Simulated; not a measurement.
# LiMgBN2 (I-4m2): G0W0 levels on several kinds of atomic data

Aim: G0W0 levels of LiMgBN2 (I-4m2) at Γ with PAW set soft_1, hard PAW, norm-conserving and all-electron data.

Calculated with an electronic-structure code; G0W0 on PBE, plane waves, several kinds of atomic data.

Most raw output is cut from this account.

**1. Starting point**

Symmetry: I-4m2, No. 119, tetragonal system. Conventional cell: a = 3.819 Å, b = 3.819 Å, c = 8.887 Å, α = 90.00°, β = 90.00°, γ = 90.00°. Nearest to Li lie 4 N at 2.10 Å. Nearest to Mg lie 4 N at 2.10 Å. B has 2 N at 1.34 Å nearest. N has 1 B at 1.34 Å and 2 Li at 2.10 Å and 2 Mg at 2.10 Å nearest. Farther neighbours and most contacts between anions are not listed.

As a file:

```cif
data_structure
_symmetry_space_group_name_H-M 'P 1'
_symmetry_Int_Tables_number 1
_cell_length_a 5.1999
_cell_length_b 5.1999
_cell_length_c 5.1999
_cell_angle_alpha 136.908
_cell_angle_beta 136.908
_cell_angle_gamma 62.580
_cell_volume 64.82
loop_
_atom_site_label
_atom_site_type_symbol
_atom_site_fract_x
_atom_site_fract_y
_atom_site_fract_z
_atom_site_occupancy
Li1 Li 0.25000 0.75000 0.50000 1
Mg2 Mg 0.75000 0.25000 0.50000 1
B3 B 0.50000 0.50000 0.00000 1
N4 N 0.65126 0.65126 0.00000 1
N5 N 0.34874 0.34874 0.00000 1
```

The cell and positions are those that the Materials Project relaxed with its own functionals (PBE, PBE+U or r2SCAN), kept fixed.

**2. PAW set soft_1 data**

Now the one-shot GW correction: screening in the RPA, then the self-energy of the levels asked for. This step takes PAW set soft_1 files.

This step: G0W0 on PBE, plane waves, PAW; PAW set soft_1.

File input.yaml:

```yaml
crystal:
  lattice:
    - [-1.909656, 1.909656, 4.443522]
    - [1.909656, -1.909656, 4.443522]
    - [1.909656, 1.909656, -4.443522]
  atoms:
    - { symbol: Li, position: [0.25, 0.75, 0.5] }
    - { symbol: Mg, position: [0.75, 0.25, 0.5] }
    - { symbol: B, position: [0.5, 0.5, 0.0] }
    - { symbol: "N", position: [0.6512635, 0.6512635, 0.0] }
    - { symbol: "N", position: [0.3487365, 0.3487365, 0.0] }
kpoints:
  mp_grid: { grid: [4, 4, 4] }
hamiltonian:
  xc: pbe
  pseudopotentials: { kind: paw, paw: { folder: soft_1 } }
scf:
  occupations: { method: fixed }
gw:
  n_empty_bands: 270
  ecut_chi: 150.0
  qp_bands: [v6, c3]
  qp_kpoints: [[0, 0, 0]]
  screening: { model: contour_deformation }
```

Launch:

```
$ dft run input.yaml --threads 2 --pin off --max-ram 73728MiB --backend cuda --events-out ev --progress --plain --runs-dir out --devices 1 --max-vram 13GiB
```

The job ended after 20 s (1 × NVIDIA H100 80GB HBM3 (shared by 6 runs) with 2 threads of AMD EPYC 7R13 (Zen 3), shared host; peak memory 1.1 GiB).

This step gave:

```yaml
bands_summed: 283
rpa_eps_infinity_on_this_mesh_eigenvalues: 2.642, 2.642, 3.516
plane_waves_in_the_screening_matrix: 269
q_points_in_the_mesh: 64
least_direct_g0w0_gap_on_the_computed_points: 5.825 eV
```

**3. Hard PAW data**

This step: G0W0 on PBE, plane waves, PAW.

Edit input.yaml of step 2 so:

```diff
@@ -15,3 +15,3 @@
   xc: pbe
-  pseudopotentials: { kind: paw, paw: { folder: soft_1 } }
+  pseudopotentials: { kind: paw, source: dft }
 scf:
```

It took 23 s on 1 × NVIDIA H100 80GB HBM3 (shared by 6 runs) with 2 threads; peak memory 1.4 GiB; 30 s of CPU time.

Numbers from this step:

```
bands summed                                 : 283
RPA ε∞ on this mesh (eigenvalues)            : 2.646, 2.646, 3.517
plane waves in the screening matrix          : 269
q-points in the mesh                         : 64
least direct G0W0 gap on the computed points : 5.840 eV
```

**4. Norm-conserving data**

This step: G0W0 on PBE, plane waves, norm-conserving pseudopotentials.

Edit input.yaml of step 3 so:

```diff
@@ -15,3 +15,3 @@
   xc: pbe
-  pseudopotentials: { kind: paw, source: dft }
+  pseudopotentials: { kind: nc }
 scf:
```

Elapsed: 23 s, on 1 × NVIDIA H100 80GB HBM3 (shared by 6 runs) with 2 threads; peak memory 1.5 GiB; 30 s of CPU time.

Numbers from this step:

- bands summed: 283
- RPA ε∞ on this mesh (eigenvalues): 2.647, 2.647, 3.523
- plane waves in the screening matrix: 269
- least direct G0W0 gap on the computed points: 5.829 eV

**5. All-electron data**

This step: G0W0 on PBE, plane waves, all-electron datasets made for the crystal.

Edit input.yaml of step 4 so:

```diff
@@ -15,3 +15,3 @@
   xc: pbe
-  pseudopotentials: { kind: nc }
+  pseudopotentials: { kind: all_electron }
 scf:
```

The job ended after 51 s (1 × NVIDIA H100 80GB HBM3 (shared by 6 runs) with 2 threads; peak memory 3 GiB; 70 s of CPU time).

This step gave:

```yaml
bands_summed: 287
rpa_eps_infinity_on_this_mesh_eigenvalues: 2.647, 2.647, 3.521
plane_waves_in_the_screening_matrix: 269
least_direct_g0w0_gap_on_the_computed_points: 5.835 eV
```

**6. The levels at Γ**

PBE levels at Γ, in eV from the top filled level at Γ, which need not be the valence top:

| band | PAW set soft_1 | hard PAW | norm-conserving | all-electron |
| --- | --- | --- | --- | --- |
| v6 | -3.411 | -3.412 | -3.405 | -3.413 |
| v5 | -1.158 | -1.157 | -1.141 | -1.158 |
| v4 | -0.765 | -0.761 | -0.762 | -0.762 |
| v3 | -0.765 | -0.761 | -0.762 | -0.762 |
| v2 | 0.000 | 0.000 | 0.000 | 0.000 |
| v1 | 0.000 | 0.000 | 0.000 | 0.000 |
| c1 | 3.953 | 3.956 | 3.953 | 3.957 |
| c2 | 7.432 | 7.425 | 7.425 | 7.425 |
| c3 | 9.189 | 9.198 | 9.195 | 9.194 |

G0W0 levels at Γ, in eV from the top filled level at Γ, which need not be the valence top:

| band | PAW set soft_1 | hard PAW | norm-conserving | all-electron |
| --- | --- | --- | --- | --- |
| v6 | -3.627 | -3.623 | -3.616 | -3.627 |
| v5 | -1.134 | -1.130 | -1.111 | -1.134 |
| v4 | -0.749 | -0.746 | -0.742 | -0.750 |
| v3 | -0.749 | -0.746 | -0.742 | -0.750 |
| v2 | 0.000 | 0.000 | 0.000 | 0.000 |
| v1 | 0.000 | 0.000 | 0.000 | 0.000 |
| c1 | 5.825 | 5.840 | 5.829 | 5.835 |
| c2 | 9.447 | 9.456 | 9.450 | 9.451 |
| c3 | 11.976 | 11.974 | 11.981 | 11.963 |

Times are wall times on 1 × NVIDIA H100 80GB HBM3 (shared by 6 runs) with 2 threads of AMD EPYC 7R13 (Zen 3), shared host, good to a factor of about two.

| data | cutoff (eV) | plane waves | electrons | time | host memory (GiB) |
| --- | --- | --- | --- | --- | --- |
| PAW set soft_1 | 420 | 1283 | 26.0 | 20 s | 1.1 |
| hard PAW | 870 | 3773 | 26.0 | 23 s | 1.4 |
| norm-conserving | 1240 | 6433 | 26.0 | 23 s | 1.5 |
| all-electron | 2805 | 21955 | 34.0 | 51 s | 3.0 |

**7. Summary of results**

| Property | Result |
| --- | --- |
| PAW set soft_1 | direct gap at Γ 5.82 eV (start 3.95 eV) |
| hard PAW | direct gap at Γ 5.84 eV (start 3.96 eV) |
| norm-conserving | direct gap at Γ 5.83 eV (start 3.95 eV) |
| all-electron | direct gap at Γ 5.84 eV (start 3.96 eV) |
| settings | 4×4×4 mesh, 270 empty bands, screening to 150 eV |

In words: Against the all-electron run, the direct G0W0 gap at Γ differs by −0.01 eV (PAW set soft_1), +0.01 eV (hard PAW) and −0.01 eV (norm-conserving), and the starting gap by −0.004, −0.001 and −0.004 eV. The largest difference in any level is +0.02 eV, for v5 on norm-conserving data. All runs share mesh, empty bands and screening cutoff, which are modest; harder data converge more slowly in bands, so part of the differences is basis error.

[Paths, hosts, dates, memory and timing lines, banners, echoed tables and standing remarks are left out of the program output.]

[Logs are printed without paths, hosts, clocks, repeated set-up lines and the standing remarks that a program may print on its own settings, such as how far it seeks lower states.]

[Runs of the session that timed out or met a known fault of the program may be left out.]

[Cells called generated may have been cut or substituted from an entry of the Crystallography Open Database or the Materials Project.]

[Hosts, paths, dates, database ids (printed as entryN), source tags and the programs' standing remarks are cut or masked in the printed files.]
